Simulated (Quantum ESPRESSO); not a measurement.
# Bands by layer and vacuum level of the (001) face of hcp Ru (4-atom slab), part 2 of 4

Wanted: the bands by layer, the work function or ionisation potential, and valence spectra of the (001) face of hcp Ru (4-atom slab).

From the literature, measured:
- Core-level shift, Ru 3d5/2 SCLS, clean surface, second layer S2 against bulk, fit strategy (ii): 127 meV (high-resolution synchrotron XPS; clean single crystal in UHV, below 130 K). “Surface Core Level Shifts of Clean and Oxygen Covered Ru(0001)”, 2001, arxiv:cond-mat/0102350.
- Band energy, upward dispersing band B around Gamma relative to Fermi level: -6 eV (ARPES, 40 eV photons; clean single-crystal surface; 300 K; Rounded band position; surface has residual carbon contamination). “Electronic band structure of ultimately thin silicon oxide on Ru(0001)”, 2019, arxiv:1902.04514.
- Core-level shift, Ru 3d5/2 first-layer atoms (RuS1) relative to bulk: -390 meV (high-resolution XPS; clean Ru(0001) single crystal; 300 K). “Photoemission Investigation of Oxygen Intercalated Epitaxial Graphene on Ru(0001)”, 2018, arxiv:1802.00075.

Quantum ESPRESSO 7.5; DFT, PBEsol, plane waves, ultrasoft GBRV pseudopotentials, scalar-relativistic.

So far: The starting structure; Relaxing the atoms.

### 3. Self-consistent run

The self-consistent run comes first.

Input file scf.in:

```
&control
  calculation = 'scf'
  prefix = 'pes'
  outdir = './tmp'
  pseudo_dir = './pp'
  tprnfor = .true.
/
&system
  ibrav = 0
  nat = 4
  ntyp = 1
  ecutwfc = 40.0
  ecutrho = 200.0
  occupations = 'smearing'
  nbnd = 40
  smearing = 'fd'
  degauss = 0.00367
/
&electrons
  conv_thr = 2.4e-08
  mixing_beta = 0.3
  electron_maxstep = 120
  mixing_mode = 'local-TF'
/
ATOMIC_SPECIES
Ru 101.0700 ru_pbesol_v1.2.uspp.F.UPF
CELL_PARAMETERS angstrom
 2.706000040 0.000000000 0.000000000
 1.353000020 2.343463690 0.000000000
 0.000000000 0.000000000 20.421338060
ATOMIC_POSITIONS crystal
Ru 0.000000000 0.000000000 0.652552010
Ru 0.666666670 0.666666670 0.552407090
Ru 0.000000000 0.000000000 0.447592910
Ru 0.666666670 0.666666670 0.347447990
K_POINTS automatic
18 18 1 0 0 0
```

Launch:

```sh
$ OMP_NUM_THREADS=1 mpirun -n 4 pw.x -nk 4 -in scf.in > scf.out
```

Log:

```text
[banner, memory and clock lines left out]
Program PWSCF v.7.5 starts

          URL

     Message from routine setup:
     using ibrav=0 with symmetry is DISCOURAGED, use correct ibrav instead

     G-vector sticks info

     bravais-lattice index     =            0
     lattice parameter (alat)  =       5.1136  a.u.
     unit-cell volume          =     873.9102 (a.u.)^3
     number of atoms/cell      =            4
     number of atomic types    =            1
     number of electrons       =        64.00
     number of Kohn-Sham states=           40
     kinetic-energy cutoff     =      40.0000  Ry
     charge density cutoff     =     200.0000  Ry
     scf convergence threshold =      2.4E-08
     mixing beta               =       0.3000
     number of iterations used =            8  local-TF  mixing
     Exchange-correlation= SLA  PW   PSX  PSC
                           (   1   4  10   8   0   0   0)

     celldm(1)=   5.113599  celldm(2)=   0.000000  celldm(3)=   0.000000
     celldm(4)=   0.000000  celldm(5)=   0.000000  celldm(6)=   0.000000

     crystal axes: (cart. coord. in units of alat)
               a(1) = (   1.000000   0.000000   0.000000 )
               a(2) = (   0.500000   0.866025   0.000000 )
               a(3) = (   0.000000   0.000000   7.546688 )

     reciprocal axes: (cart. coord. in units 2 pi/alat)
               b(1) = (  1.000000 -0.577351  0.000000 )
               b(2) = (  0.000000  1.154701  0.000000 )
               b(3) = (  0.000000  0.000000  0.132508 )

     PseudoPot. # 1 for Ru read from file:
     ./pp/ru_pbesol_v1.2.uspp.F.UPF
     Pseudo is Ultrasoft + core correction, Zval = 16.0
     Generated by new atomic code, or converted to UPF format
     Using radial grid of  967 points,  6 beta functions with:
                l(1) =   0
                l(2) =   0
                l(3) =   1
                l(4) =   1
                l(5) =   2
                l(6) =   2
     Q(r) pseudized with  8 coefficients,  rinner =    1.300   1.300   1.300
                                                       1.300   1.300

     atomic species   valence    mass     pseudopotential
     Ru               16.00   101.07000     Ru( 1.00)

     12 Sym. Ops., with inversion, found ( 6 have fractional translation)

   Cartesian axes

     site n.     atom                  positions (alat units)
         1        Ru     tau(   1) = (   0.0000000   0.0000000   4.9246064  )
         2        Ru     tau(   2) = (   1.0000000   0.5773500   4.1688440  )
         3        Ru     tau(   3) = (   0.0000000   0.0000000   3.3778440  )
         4        Ru     tau(   4) = (   1.0000000   0.5773500   2.6220816  )

     number of k points=    37  Fermi-Dirac smearing, width (Ry)=  0.0037
                       cart. coord. in units 2pi/alat
        k(    1) = (   0.0000000   0.0000000   0.0000000), wk =   0.0061728
        k(    2) = (   0.0000000   0.0641501   0.0000000), wk =   0.0370370
        k(    3) = (   0.0000000   0.1283001   0.0000000), wk =   0.0370370
        k(    4) = (   0.0000000   0.1924502   0.0000000), wk =   0.0370370
        k(    5) = (   0.0000000   0.2566002   0.0000000), wk =   0.0370370
        k(    6) = (   0.0000000   0.3207503   0.0000000), wk =   0.0370370
        k(    7) = (   0.0000000   0.3849004   0.0000000), wk =   0.0370370
        k(    8) = (   0.0000000   0.4490504   0.0000000), wk =   0.0370370
        k(    9) = (   0.0000000   0.5132005   0.0000000), wk =   0.0370370
        k(   10) = (   0.0000000  -0.5773505   0.0000000), wk =   0.0185185
        k(   11) = (   0.0555556   0.0962251   0.0000000), wk =   0.0370370
        k(   12) = (   0.0555556   0.1603751   0.0000000), wk =   0.0740741
        k(   13) = (   0.0555556   0.2245252   0.0000000), wk =   0.0740741
        k(   14) = (   0.0555556   0.2886753   0.0000000), wk =   0.0740741
        k(   15) = (   0.0555556   0.3528253   0.0000000), wk =   0.0740741
        k(   16) = (   0.0555556   0.4169754   0.0000000), wk =   0.0740741
[...]
k(   30) = (   0.1666667  -0.6094256   0.0000000), wk =   0.0740741
        k(   31) = (   0.2222222   0.3849004   0.0000000), wk =   0.0370370
        k(   32) = (   0.2222222  -0.7056507   0.0000000), wk =   0.0740741
        k(   33) = (   0.2222222  -0.6415006   0.0000000), wk =   0.0740741
        k(   34) = (   0.2222222  -0.5773505   0.0000000), wk =   0.0370370
        k(   35) = (   0.2777778  -0.6735756   0.0000000), wk =   0.0370370
        k(   36) = (   0.2777778  -0.6094256   0.0000000), wk =   0.0740741
        k(   37) = (   0.3333333  -0.5773505   0.0000000), wk =   0.0123457

     Dense  grid:    41837 G-vectors     FFT dimensions: (  24,  24, 180)

     Smooth grid:    29957 G-vectors     FFT dimensions: (  24,  24, 160)

     Initial potential from superposition of free atoms

     starting charge      59.9999, renormalised to      64.0000

     negative rho (up, down):  3.131E-01 0.000E+00
     Starting wfcs are   52 randomized atomic wfcs

     per-process dynamical memory:    59.2 Mb

     Self-consistent Calculation

     iteration #  1     ecut=    40.00 Ry     beta= 0.30
     Davidson diagonalization with overlap
     ethr =  1.00E-02,  avg # of iterations =  4.5

     negative rho (up, down):  3.076E-01 0.000E+00

     total energy              =    -777.68929789 Ry
     estimated scf accuracy    <       7.38064706 Ry

     iteration #  2     ecut=    40.00 Ry     beta= 0.30
     Davidson diagonalization with overlap
     ethr =  1.00E-02,  avg # of iterations =  1.0

     negative rho (up, down):  3.119E-01 0.000E+00

     total energy              =    -776.14139404 Ry
     estimated scf accuracy    <       3.50101790 Ry

     iteration #  3     ecut=    40.00 Ry     beta= 0.30
     Davidson diagonalization with overlap
     ethr =  5.47E-03,  avg # of iterations =  2.1

     negative rho (up, down):  3.155E-01 0.000E+00

     total energy              =    -776.80860647 Ry
     estimated scf accuracy    <       0.03285590 Ry

     iteration #  4     ecut=    40.00 Ry     beta= 0.30
     Davidson diagonalization with overlap
     ethr =  5.13E-05,  avg # of iterations =  6.2

     negative rho (up, down):  3.212E-01 0.000E+00

     total energy              =    -776.81168235 Ry
     estimated scf accuracy    <       0.01029210 Ry

     iteration #  5     ecut=    40.00 Ry     beta= 0.30
     Davidson diagonalization with overlap
     ethr =  1.61E-05,  avg # of iterations =  2.2

     negative rho (up, down):  3.291E-01 0.000E+00

     total energy              =    -776.81035459 Ry
[...]
Davidson diagonalization with overlap
     ethr =  1.13E-06,  avg # of iterations =  3.4

     negative rho (up, down):  3.037E-01 0.000E+00

     total energy              =    -776.80974314 Ry
     estimated scf accuracy    <       0.00007379 Ry

     iteration # 11     ecut=    40.00 Ry     beta= 0.30
     Davidson diagonalization with overlap
     ethr =  1.15E-07,  avg # of iterations =  2.2

     negative rho (up, down):  3.040E-01 0.000E+00

     total energy              =    -776.80976441 Ry
     estimated scf accuracy    <       0.00000728 Ry

     iteration # 12     ecut=    40.00 Ry     beta= 0.30
     Davidson diagonalization with overlap
     ethr =  1.14E-08,  avg # of iterations =  2.2

     negative rho (up, down):  3.040E-01 0.000E+00

     total energy              =    -776.80976317 Ry
     estimated scf accuracy    <       0.00000256 Ry

     iteration # 13     ecut=    40.00 Ry     beta= 0.30
     Davidson diagonalization with overlap
     ethr =  4.00E-09,  avg # of iterations =  1.8

     negative rho (up, down):  3.040E-01 0.000E+00

     total energy              =    -776.80976254 Ry
     estimated scf accuracy    <       0.00000050 Ry

     iteration # 14     ecut=    40.00 Ry     beta= 0.30
     Davidson diagonalization with overlap
     ethr =  7.82E-10,  avg # of iterations =  2.2

     negative rho (up, down):  3.039E-01 0.000E+00

     total energy              =    -776.80976227 Ry
     estimated scf accuracy    <       0.00000045 Ry

     iteration # 15     ecut=    40.00 Ry     beta= 0.30
     Davidson diagonalization with overlap
     ethr =  7.00E-10,  avg # of iterations =  2.0

     negative rho (up, down):  3.039E-01 0.000E+00

     End of self-consistent calculation

          k = 0.0000 0.0000 0.0000 (  3713 PWs)   bands (ev):

   -66.2208 -66.1210 -65.7266 -65.7235 -36.6501 -36.2252 -35.7917 -35.7917
   -35.7078 -35.7078 -35.6204 -35.4693 -35.3173 -35.3173 -35.3154 -35.3154
    -0.6816   0.5251   0.8972   1.2207   4.0230   4.0230   4.1715   4.1715
     4.4584   4.5438   4.7532   4.7532   4.8523   4.8523   5.2306   6.0902
     6.0902   7.1073   7.1073   7.1324   8.0548   8.0548   8.2306   8.2306

          k = 0.0000 0.0642 0.0000 (  3695 PWs)   bands (ev):

   -66.2167 -66.1181 -65.7237 -65.7207 -36.6416 -36.2256 -35.8108 -35.7987
   -35.7499 -35.7126 -35.6009 -35.4757 -35.3375 -35.3350 -35.3223 -35.3202
    -0.5699   0.6296   0.9925   1.3297   3.8929   4.0724   4.1020   4.2438
     4.2596   4.5114   4.7683   4.8193   4.8482   4.9240   5.2844   6.0353
     6.0670   6.8491   7.0814   7.0981   7.4440   8.0552   8.2649   8.4358

          k = 0.0000 0.1283 0.0000 (  3685 PWs)   bands (ev):

   -66.2047 -66.1098 -65.7153 -65.7127 -36.6171 -36.2302 -35.8652 -35.8367
   -35.8185 -35.7266 -35.5768 -35.4985 -35.4002 -35.3810 -35.3367 -35.3342
    -0.2506   0.9189   1.2518   1.6357   3.5790   3.8320   3.8804   4.3268
     4.3847   4.4393   4.5931   4.9757   4.9812   5.1444   5.2998   5.8185
     6.0545   6.3957   6.7658   7.0220   7.5130   8.0529   8.3515   9.1099

          k = 0.0000 0.1925 0.0000 (  3705 PWs)   bands (ev):

   -66.1861 -66.0974 -65.7025 -65.7004 -36.5796 -36.2490 -35.9629 -35.9230
[...]
k = 0.0000 0.2566 0.0000 (  3723 PWs)   bands (ev):

[...]
k = 0.0000 0.3208 0.0000 (  3737 PWs)   bands (ev):

[...]
k = 0.0000 0.3849 0.0000 (  3755 PWs)   bands (ev):

[...]
k = 0.0000 0.4491 0.0000 (  3753 PWs)   bands (ev):

[...]
k = 0.0000 0.5132 0.0000 (  3747 PWs)   bands (ev):

[...]
k = 0.0000-0.5774 0.0000 (  3762 PWs)   bands (ev):

[...]
k = 0.0556 0.0962 0.0000 (  3691 PWs)   bands (ev):

[...]
k = 0.0556 0.1604 0.0000 (  3685 PWs)   bands (ev):

[...]
k = 0.0556 0.2245 0.0000 (  3714 PWs)   bands (ev):

[...]
k = 0.0556 0.2887 0.0000 (  3722 PWs)   bands (ev):

[...]
k = 0.0556 0.3528 0.0000 (  3748 PWs)   bands (ev):

[...]
k = 0.0556 0.4170 0.0000 (  3749 PWs)   bands (ev):

[...]
k = 0.0556 0.4811 0.0000 (  3759 PWs)   bands (ev):

[...]
k = 0.0556-0.6094 0.0000 (  3744 PWs)   bands (ev):

[...]
k = 0.1111 0.1925 0.0000 (  3707 PWs)   bands (ev):

[...]
k = 0.1111 0.2566 0.0000 (  3716 PWs)   bands (ev):

[...]
k = 0.1111 0.3208 0.0000 (  3734 PWs)   bands (ev):

[...]
k = 0.1111 0.3849 0.0000 (  3753 PWs)   bands (ev):

[...]
k = 0.1111 0.4491 0.0000 (  3753 PWs)   bands (ev):

[...]
k = 0.1111-0.6415 0.0000 (  3751 PWs)   bands (ev):

[...]
k = 0.1111-0.5774 0.0000 (  3742 PWs)   bands (ev):

[...]
k = 0.1667 0.2887 0.0000 (  3717 PWs)   bands (ev):

[...]
k = 0.1667 0.3528 0.0000 (  3733 PWs)   bands (ev):

[...]
k = 0.1667 0.4170 0.0000 (  3737 PWs)   bands (ev):

[...]
k = 0.1667-0.6736 0.0000 (  3748 PWs)   bands (ev):

[...]
k = 0.1667-0.6094 0.0000 (  3743 PWs)   bands (ev):

[...]
k = 0.2222 0.3849 0.0000 (  3743 PWs)   bands (ev):

[...]
k = 0.2222-0.7057 0.0000 (  3741 PWs)   bands (ev):

[...]
k = 0.2222-0.6415 0.0000 (  3737 PWs)   bands (ev):

[...]
k = 0.2222-0.5774 0.0000 (  3741 PWs)   bands (ev):

[...]
k = 0.2778-0.6736 0.0000 (  3727 PWs)   bands (ev):

[...]
k = 0.2778-0.6094 0.0000 (  3726 PWs)   bands (ev):

[...]
1.4729   2.0270   2.2907   2.5661   2.6661   2.9247   3.3043   4.0049
     4.1162   4.6656   4.7716   5.0519   5.1248   5.7458   6.4857   7.6328
     7.6552   7.9217   8.1898   8.4154  13.2338  14.1414  14.5022  14.8272

          k = 0.3333-0.5774 0.0000 (  3723 PWs)   bands (ev):

   -66.0386 -66.0386 -65.6183 -65.6183 -36.4443 -36.4443 -36.3816 -36.2127
   -36.1464 -36.1464 -35.8119 -35.7970 -35.7034 -35.7034 -35.5641 -35.5641
     1.4993   2.2948   2.2948   2.4370   2.9558   2.9558   2.9997   4.2193
     4.2193   4.6704   4.8122   4.8122   4.8679   5.8096   6.4849   7.6950
     7.6950   7.8569   8.1796   8.1796  14.4496  14.4497  14.5020  15.3726

     the Fermi energy is     7.0016 ev

!    total energy              =    -776.80976231 Ry
     estimated scf accuracy    <       0.00000002 Ry
     smearing contrib. (-TS)   =      -0.00314269 Ry
     internal energy E=F+TS    =    -776.80661963 Ry

     The total energy is F=E-TS. E is the sum of the following terms:
     one-electron contribution =   -5386.27067090 Ry
     hartree contribution      =    2701.33582287 Ry
     xc contribution           =    -102.88690296 Ry
     ewald contribution        =    2011.01513136 Ry

     convergence has been achieved in  15 iterations

     negative rho (up, down):  3.039E-01 0.000E+00

     Forces acting on atoms (cartesian axes, Ry/au):

     atom    1 type  1   force =     0.00000000    0.00000000   -0.00142368
     atom    2 type  1   force =    -0.00000000    0.00000000   -0.00411734
     atom    3 type  1   force =     0.00000000   -0.00000000    0.00411734
     atom    4 type  1   force =     0.00000000    0.00000000    0.00142368

     Total force =     0.006161     Total SCF correction =     0.000884
     SCF correction compared to forces is large: reduce conv_thr to get better values

     XML data file, charge density, pseudopotentials, collected wavefunctions

                                        0.00s GPU  (     606 calls)
```

Run time: 32 s. Hardware: 4 MPI ranks of Intel Xeon Platinum 8488C (Sapphire Rapids), shared host.

Numbers from this step:

```
free energy  : -10569.0352 eV
Fermi energy : 7.002 eV
```

### 4. Planar potential and vacuum level

pp.x writes the bare plus Hartree potential and average.x takes its planar mean, whose flat part in the vacuum is the vacuum level.

Input file pp.in:

```
&inputpp
  prefix = 'pes'
  outdir = './tmp'
  filplot = 'v.dat'
  plot_num = 11
/
```

Input file average.in:

```
1
v.dat
1.0
400
3
3.779
```

Launch:

```sh
$ OMP_NUM_THREADS=1 pp.x -in pp.in > pp.out
$ OMP_NUM_THREADS=1 average.x < average.in > average.out
```

Log:

```text
[banner, memory and clock lines left out]
Program POST-PROC v.7.5 starts

          URL

     ./tmp/pes.save/

     IMPORTANT: XC functional enforced from input :
     Exchange-correlation= PBESOL
                           (   1   4  10   8   0   0   0)
     Any further DFT definition will be discarded
     Please, verify this is what you really want

     G-vector sticks info

     negative rho (up, down):  3.039E-01 0.000E+00

     Calling punch_plot, plot_num =  11
     Writing data to file  v.dat
     Message from routine chdens:
     namelist plot not found or invalid, exiting
```

It took 3 s on 1 MPI rank.

This step gave:

| Quantity | Value |
| --- | --- |
| work function, upper face | 5.146 eV |
| work function, lower face | 5.146 eV |

The planar mean, electrostatic potential oscillates, so the rows of the table below give means over windows of 1 Å about each position, cut where the curve ends. Its maxima inside the range that stand out by 2 % of the span (Å: eV): 8.1: -2.69, 10.2: -1.89, 12.3: -2.69. Its minima: 7.1: -48.6, 9.1: -48.9, 11.3: -48.9, 13.3: -48.6.

From the Fermi level. The planar mean, electrostatic potential by z; means over each step:

```tsv
z (Å)	planar mean, electrostatic potential (eV)
0	5.15
1	5.15
2	5.15
3	5.14
4	5.11
5	4.74
6	-0.181
7	-34.8
8	-7.34
9	-34.6
10	-7.57
11	-30.7
12	-12.2
13	-28.8
14	-12.4
15	3.96
16	5.05
17	5.14
18	5.15
19	5.15
20	5.15
```

(Part 2 of 4 ends here.)

[Logs are printed without paths, hosts, clocks, repeated set-up lines and the standing remarks that a program may print on its own settings, such as how far it seeks lower states.]

[Hosts, paths, dates, database ids (printed as entryN), source tags and the programs' standing remarks are cut or masked in the printed files.]

[Maps of the electrostatic potential energy from the unnamed code leave out the sawtooth potential of an applied field or a dipole correction, so their vacuum need not be flat; work functions include it.]
